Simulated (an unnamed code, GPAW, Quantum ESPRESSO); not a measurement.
# The valence band of TlCl as photoemission sees it, part 3 of 7

Wanted: projected DOS of TlCl, weighted into photoemission and X-ray emission spectra, at several levels of theory.

unnamed code, Quantum ESPRESSO 7.5 and GPAW 26.7.0; DFT, PBE, plane-wave PAW, default files, scalar-relativistic (the session's first sound run).

So far, pressure (GPa): step 2 (the base run, PBE) 1.29; step 3 (with spin–orbit coupling, PBE spin-orbit) 1.11; step 4 (with PBEsol) -1.35; step 5 (a coarser DOS mesh, PBE) 1.29.

The database entry behind the starting cell differs from later determinations by our own check (0.1 to 0.3 % short, probably kX units), so it need not match the best structure at ambient conditions.

### 6. The same cell in Quantum ESPRESSO

This step: DFT, PBE, plane waves, ultrasoft GBRV pseudopotentials, scalar-relativistic (Quantum ESPRESSO 7.5).

The main run's cell is run in Quantum ESPRESSO, with other potentials, to see which digits hang on the program.

scf.in reads:

```
&control
  calculation = 'scf'
  prefix = 'pes'
  outdir = './tmp'
  pseudo_dir = './pp'
  tprnfor = .true.
  tstress = .true.
/
&system
  ibrav = 0
  nat = 2
  ntyp = 2
  ecutwfc = 40.0
  ecutrho = 200.0
  occupations = 'smearing'
  nbnd = 18
  smearing = 'fd'
  degauss = 0.00147
/
&electrons
  conv_thr = 2e-09
  mixing_beta = 0.5
  electron_maxstep = 120
/
ATOMIC_SPECIES
Tl 204.3800 tl_pbe_v1.2.uspp.F.UPF
Cl 35.4500 cl_pbe_v1.4.uspp.F.UPF
CELL_PARAMETERS angstrom
 3.834000000 0.000000000 0.000000000
 0.000000000 3.834000000 0.000000000
 0.000000000 0.000000000 3.834000000
ATOMIC_POSITIONS crystal
Tl 0.000000000 0.000000000 0.000000000
Cl 0.500000000 0.500000000 0.500000000
K_POINTS automatic
8 8 8 0 0 0
```

Started as:

```bash
> OMP_NUM_THREADS=1 mpirun -n 4 pw.x -nk 4 -in scf.in > scf.out
```

Log:

```text
Program PWSCF v.7.5 starts

     This program is part of the open-source Quantum ESPRESSO suite
     for quantum simulation of materials; please cite
         "P. Giannozzi et al., J. Phys.:Condens. Matter 21 395502 (2009);
         "P. Giannozzi et al., J. Phys.:Condens. Matter 29 465901 (2017);
         "P. Giannozzi et al., J. Chem. Phys. 152 154105 (2020);
          URL
     in publications or presentations arising from this work. More details at

     Parallel version (MPI & OpenMP), running on       4 processor cores
     Number of MPI processes:                 4
     Threads/MPI process:                     1

     MPI processes distributed on     1 nodes
     90545 MiB available memory on the printing compute node when the environment starts

     Current dimensions of program PWSCF are:
     Max number of different atomic species (ntypx) = 10
     Max number of k-points (npk) =  40000
     Max angular momentum in pseudopotentials (lmaxx) =  4
     Message from routine setup:
     using ibrav=0 with symmetry is DISCOURAGED, use correct ibrav instead

     K-points division:     npool     =       4
     Subspace diagonalization in iterative solution of the eigenvalue problem:
     a serial algorithm will be used

     G-vector sticks info
     --------------------
     sticks:   dense  smooth     PW     G-vecs:    dense   smooth      PW
     Sum         845     673    213                18037    13037    2301

     Using Slab Decomposition

     bravais-lattice index     =            0
     lattice parameter (alat)  =       7.2452  a.u.
     unit-cell volume          =     380.3233 (a.u.)^3
     number of atoms/cell      =            2
     number of atomic types    =            2
     number of electrons       =        20.00
     number of Kohn-Sham states=           18
     kinetic-energy cutoff     =      40.0000  Ry
     charge density cutoff     =     200.0000  Ry
     scf convergence threshold =      2.0E-09
     mixing beta               =       0.5000
     number of iterations used =            8  plain     mixing
     Exchange-correlation=  SLA  PW   PBX  PBC
                           (   1   4   3   4   0   0   0)

     celldm(1)=   7.245210  celldm(2)=   0.000000  celldm(3)=   0.000000
     celldm(4)=   0.000000  celldm(5)=   0.000000  celldm(6)=   0.000000

     crystal axes: (cart. coord. in units of alat)
               a(1) = (   1.000000   0.000000   0.000000 )
               a(2) = (   0.000000   1.000000   0.000000 )
               a(3) = (   0.000000   0.000000   1.000000 )

     reciprocal axes: (cart. coord. in units 2 pi/alat)
               b(1) = (  1.000000  0.000000  0.000000 )
               b(2) = (  0.000000  1.000000  0.000000 )
               b(3) = (  0.000000  0.000000  1.000000 )

     PseudoPot. # 1 for Tl read from file:
     ./pp/tl_pbe_v1.2.uspp.F.UPF
     Pseudo is Ultrasoft + core correction, Zval = 13.0
     Generated by new atomic code, or converted to UPF format
     Using radial grid of  899 points,  6 beta functions with:
                l(1) =   0
                l(2) =   0
                l(3) =   1
                l(4) =   1
                l(5) =   2
                l(6) =   2
     Q(r) pseudized with  6 coefficients,  rinner =    1.100   1.100   1.100
                                                       1.100   1.100

     PseudoPot. # 2 for Cl read from file:
     ./pp/cl_pbe_v1.4.uspp.F.UPF
     Pseudo is Ultrasoft + core correction, Zval =  7.0
     Generated by new atomic code, or converted to UPF format
     Using radial grid of  909 points,  6 beta functions with:
                l(1) =   0
                l(2) =   0
                l(3) =   1
                l(4) =   1
                l(5) =   2
                l(6) =   2
     Q(r) pseudized with  8 coefficients,  rinner =    1.300   1.300   1.300
                                                       1.300   1.300

     atomic species   valence    mass     pseudopotential
     Tl               13.00   204.38000     Tl( 1.00)
     Cl                7.00    35.45000     Cl( 1.00)

     48 Sym. Ops., with inversion, found

   Cartesian axes

     site n.     atom                  positions (alat units)
         1        Tl     tau(   1) = (   0.0000000   0.0000000   0.0000000  )
         2        Cl     tau(   2) = (   0.5000000   0.5000000   0.5000000  )

     number of k points=    35  Fermi-Dirac smearing, width (Ry)=  0.0015
                       cart. coord. in units 2pi/alat
        k(    1) = (   0.0000000   0.0000000   0.0000000), wk =   0.0039062
        k(    2) = (   0.0000000   0.0000000   0.1250000), wk =   0.0234375
        k(    3) = (   0.0000000   0.0000000   0.2500000), wk =   0.0234375
        k(    4) = (   0.0000000   0.0000000   0.3750000), wk =   0.0234375
        k(    5) = (   0.0000000   0.0000000  -0.5000000), wk =   0.0117188
        k(    6) = (   0.0000000   0.1250000   0.1250000), wk =   0.0468750
        k(    7) = (   0.0000000   0.1250000   0.2500000), wk =   0.0937500
        k(    8) = (   0.0000000   0.1250000   0.3750000), wk =   0.0937500
        k(    9) = (   0.0000000   0.1250000  -0.5000000), wk =   0.0468750
        k(   10) = (   0.0000000   0.2500000   0.2500000), wk =   0.0468750
        k(   11) = (   0.0000000   0.2500000   0.3750000), wk =   0.0937500
        k(   12) = (   0.0000000   0.2500000  -0.5000000), wk =   0.0468750
        k(   13) = (   0.0000000   0.3750000   0.3750000), wk =   0.0468750
        k(   14) = (   0.0000000   0.3750000  -0.5000000), wk =   0.0468750
        k(   15) = (   0.0000000  -0.5000000  -0.5000000), wk =   0.0117188
        k(   16) = (   0.1250000   0.1250000   0.1250000), wk =   0.0312500
[...]
k(   28) = (   0.2500000   0.2500000  -0.5000000), wk =   0.0468750
        k(   29) = (   0.2500000   0.3750000   0.3750000), wk =   0.0937500
        k(   30) = (   0.2500000   0.3750000  -0.5000000), wk =   0.0937500
        k(   31) = (   0.2500000  -0.5000000  -0.5000000), wk =   0.0234375
        k(   32) = (   0.3750000   0.3750000   0.3750000), wk =   0.0312500
        k(   33) = (   0.3750000   0.3750000  -0.5000000), wk =   0.0468750
        k(   34) = (   0.3750000  -0.5000000  -0.5000000), wk =   0.0234375
        k(   35) = (  -0.5000000  -0.5000000  -0.5000000), wk =   0.0039062

     Dense  grid:    18037 G-vectors     FFT dimensions: (  36,  36,  36)

     Smooth grid:    13037 G-vectors     FFT dimensions: (  30,  30,  30)

[...]
total energy              =    -178.39862228 Ry
     estimated scf accuracy    <       0.00000003 Ry

     iteration # 11     ecut=    40.00 Ry     beta= 0.50
     Davidson diagonalization with overlap
     ethr =  4.58E-11,  avg # of iterations =  2.0

     negative rho (up, down):  6.770E-02 0.000E+00

     total energy              =    -178.39862229 Ry
     estimated scf accuracy    <          2.9E-09 Ry

     iteration # 12     ecut=    40.00 Ry     beta= 0.50
     Davidson diagonalization with overlap
     ethr =  1.47E-11,  avg # of iterations =  3.1

     negative rho (up, down):  6.769E-02 0.000E+00

     total energy              =    -178.39862227 Ry
     estimated scf accuracy    <       0.00000004 Ry

     iteration # 13     ecut=    40.00 Ry     beta= 0.50
     Davidson diagonalization with overlap
     ethr =  1.47E-11,  avg # of iterations =  3.5

     negative rho (up, down):  6.769E-02 0.000E+00

     End of self-consistent calculation

          k = 0.0000 0.0000 0.0000 (  1647 PWs)   bands (ev):

    -8.3995  -4.5562  -4.5562  -4.3113  -4.3113  -4.3113   0.8199   3.8545
     3.8545   3.8545  13.1969  13.1969  13.1983  13.1983  13.1983  17.9022
    19.3047  19.3047

          k = 0.0000 0.0000 0.1250 (  1631 PWs)   bands (ev):

    -8.3647  -4.5537  -4.5303  -4.3232  -4.3232  -4.3099   0.6780   3.9138
     3.9138   3.9823  11.6289  13.0109  13.0109  13.2901  14.3796  18.7260
    19.2120  19.2122

          k = 0.0000 0.0000 0.2500 (  1639 PWs)   bands (ev):

    -8.2780  -4.5490  -4.4693  -4.3521  -4.3521  -4.3078   0.3543   4.0624
     4.0624   4.3615   9.8213  12.5602  12.5602  13.5543  15.8266  18.5840
    19.3822  19.3826

          k = 0.0000 0.0000 0.3750 (  1634 PWs)   bands (ev):

    -8.1872  -4.5441  -4.4116  -4.3802  -4.3802  -4.3051   0.0532   4.2195
     4.2195   4.9504   8.2414  12.1170  12.1170  13.9124  17.4104  17.6950
    19.2704  20.0659

          k = 0.0000 0.0000-0.5000 (  1622 PWs)   bands (ev):

    -8.1483  -4.5415  -4.3918  -4.3918  -4.3890  -4.3035  -0.0657   4.2874
     4.2874   5.3791   7.4624  11.9358  11.9358  14.1152  16.9341  19.2642
    19.2900  20.3991

          k = 0.0000 0.1250 0.1250 (  1631 PWs)   bands (ev):

    -8.3324  -4.5401  -4.5156  -4.3328  -4.3239  -4.3195   0.6053   3.6236
     3.9664   4.3643  11.3783  11.8693  12.8968  13.8470  15.0444  18.1447
    18.5270  19.9769

          k = 0.0000 0.1250 0.2500 (  1623 PWs)   bands (ev):

    -8.2521  -4.5309  -4.4568  -4.3553  -4.3498  -4.3180   0.4026   3.5567
     4.0973   4.7427   9.8036  11.7266  12.5937  14.1227  16.2610  17.9297
    18.2317  19.4213

          k = 0.0000 0.1250 0.3750 (  1632 PWs)   bands (ev):

    -8.1685  -4.5253  -4.3983  -4.3775  -4.3763  -4.3149   0.1752   3.7416
     4.2345   5.0144   8.4683  11.5933  12.2636  14.2730  17.5907  18.2464
    18.3682  18.8888

          k = 0.0000 0.1250-0.5000 (  1622 PWs)   bands (ev):

[...]
18.8779  19.4312

          k = 0.0000 0.2500 0.2500 (  1628 PWs)   bands (ev):

[...]
17.5348  20.2372

          k = 0.0000 0.2500 0.3750 (  1621 PWs)   bands (ev):

[...]
18.4208  19.3810

          k = 0.0000 0.2500-0.5000 (  1624 PWs)   bands (ev):

[...]
18.4844  18.8340

          k = 0.0000 0.3750 0.3750 (  1620 PWs)   bands (ev):

[...]
18.1186  19.1620

          k = 0.0000 0.3750-0.5000 (  1638 PWs)   bands (ev):

[...]
17.4088  19.2029

          k = 0.0000-0.5000-0.5000 (  1628 PWs)   bands (ev):

[...]
k = 0.1250 0.1250 0.1250 (  1641 PWs)   bands (ev):

[...]
k = 0.1250 0.1250 0.2500 (  1632 PWs)   bands (ev):

[...]
k = 0.1250 0.1250 0.3750 (  1622 PWs)   bands (ev):

[...]
k = 0.1250 0.1250-0.5000 (  1618 PWs)   bands (ev):

[...]
k = 0.1250 0.2500 0.2500 (  1630 PWs)   bands (ev):

[...]
k = 0.1250 0.2500 0.3750 (  1619 PWs)   bands (ev):

[...]
k = 0.1250 0.2500-0.5000 (  1622 PWs)   bands (ev):

[...]
k = 0.1250 0.3750 0.3750 (  1626 PWs)   bands (ev):

[...]
k = 0.1250 0.3750-0.5000 (  1632 PWs)   bands (ev):

[...]
k = 0.1250-0.5000-0.5000 (  1632 PWs)   bands (ev):

[...]
k = 0.2500 0.2500 0.2500 (  1607 PWs)   bands (ev):

[...]
k = 0.2500 0.2500 0.3750 (  1623 PWs)   bands (ev):

[...]
k = 0.2500 0.2500-0.5000 (  1622 PWs)   bands (ev):

[...]
20.7995  21.0161

          k = 0.2500 0.3750 0.3750 (  1630 PWs)   bands (ev):

[...]
20.5736  20.8503

          k = 0.2500 0.3750-0.5000 (  1618 PWs)   bands (ev):

[...]
21.0694  21.3995

          k = 0.2500-0.5000-0.5000 (  1624 PWs)   bands (ev):

[...]
21.1624  22.0646

          k = 0.3750 0.3750 0.3750 (  1622 PWs)   bands (ev):

    -7.9316  -4.4612  -4.4612  -4.4029  -4.2897  -4.2897   2.0197   3.3230
     3.3230   3.7447   8.6218   8.6218   9.7724  16.6480  17.2710  17.2710
    21.7666  21.8270

          k = 0.3750 0.3750-0.5000 (  1628 PWs)   bands (ev):

    -7.9054  -4.4777  -4.4594  -4.4316  -4.2889  -4.2585   2.3803   3.1919
     3.4802   3.5150   8.3150   8.5112   9.3105  16.8838  17.3800  17.8060
    21.7566  22.1203

          k = 0.3750-0.5000-0.5000 (  1624 PWs)   bands (ev):

    -7.8779  -4.4754  -4.4754  -4.4679  -4.2735  -4.2417   2.9558   3.1906
     3.1906   3.4900   8.2554   8.2554   8.5786  17.2087  18.0152  18.0152
    21.7910  22.0458

          k =-0.5000-0.5000-0.5000 (  1640 PWs)   bands (ev):

    -7.8479  -4.4933  -4.4933  -4.4933  -4.2413  -4.2413   3.2156   3.3676
     3.3676   3.3676   7.9200   7.9200   7.9200  18.2358  18.2358  18.2358
    21.8510  22.4349

     the Fermi energy is     7.0177 ev

!    total energy              =    -178.39862228 Ry
     estimated scf accuracy    <          9.4E-11 Ry
     smearing contrib. (-TS)   =      -0.00000000 Ry
     internal energy E=F+TS    =    -178.39862228 Ry

     The total energy is F=E-TS. E is the sum of the following terms:
     one-electron contribution =     -29.56301081 Ry
     hartree contribution      =      28.19400556 Ry
     xc contribution           =     -71.51394510 Ry
     ewald contribution        =    -105.51567194 Ry

     convergence has been achieved in  13 iterations

     negative rho (up, down):  6.769E-02 0.000E+00

     Forces acting on atoms (cartesian axes, Ry/au):

     atom    1 type  1   force =     0.00000000    0.00000000    0.00000000
     atom    2 type  2   force =     0.00000000    0.00000000    0.00000000

     Total force =     0.000000     Total SCF correction =     0.000000

     Computing stress (Cartesian axis) and pressure

     negative rho (up, down):  6.769E-02 0.000E+00
          total   stress  (Ry/bohr**3)                   (kbar)     P=        4.29
   0.00002913   0.00000000   0.00000000            4.29        0.00        0.00
   0.00000000   0.00002913   0.00000000            0.00        4.29        0.00
   0.00000000   0.00000000   0.00002913            0.00        0.00        4.29

     XML data file, charge density, pseudopotentials, collected wavefunctions

     Called by init_run:

     Called by electrons:

     Called by c_bands:

     Called by *egterg:

     Called by h_psi:

     General routines

     Parallel routines

=------------------------------------------------------------------------------=
   JOB DONE.
=------------------------------------------------------------------------------=
```

Hardware: 4 MPI ranks of Arm Neoverse V2, shared host.

This step gave:

```
free energy       : -2427.2369 eV
Fermi energy      : 7.018 eV
pressure          : 0.429 GPa
gap on the k-mesh : 2.083 eV
```

At this level the gap is 2.08 eV on the k-mesh of the self-consistent run, which can miss the band edges.

[end of part 3 of 7]

[Logs are printed without paths, hosts, clocks, repeated set-up lines and the standing remarks that a program may print on its own settings, such as how far it seeks lower states.]

[Hosts, paths, dates, database ids (printed as entryN), source tags and the programs' standing remarks are cut or masked in the printed files.]

[Maps of the electrostatic potential energy from the unnamed code leave out the sawtooth potential of an applied field or a dipole correction, so their vacuum need not be flat; work functions include it.]

[Peak lists hold at most the 14 tallest peaks of each spectrum; further lines can be left out.]
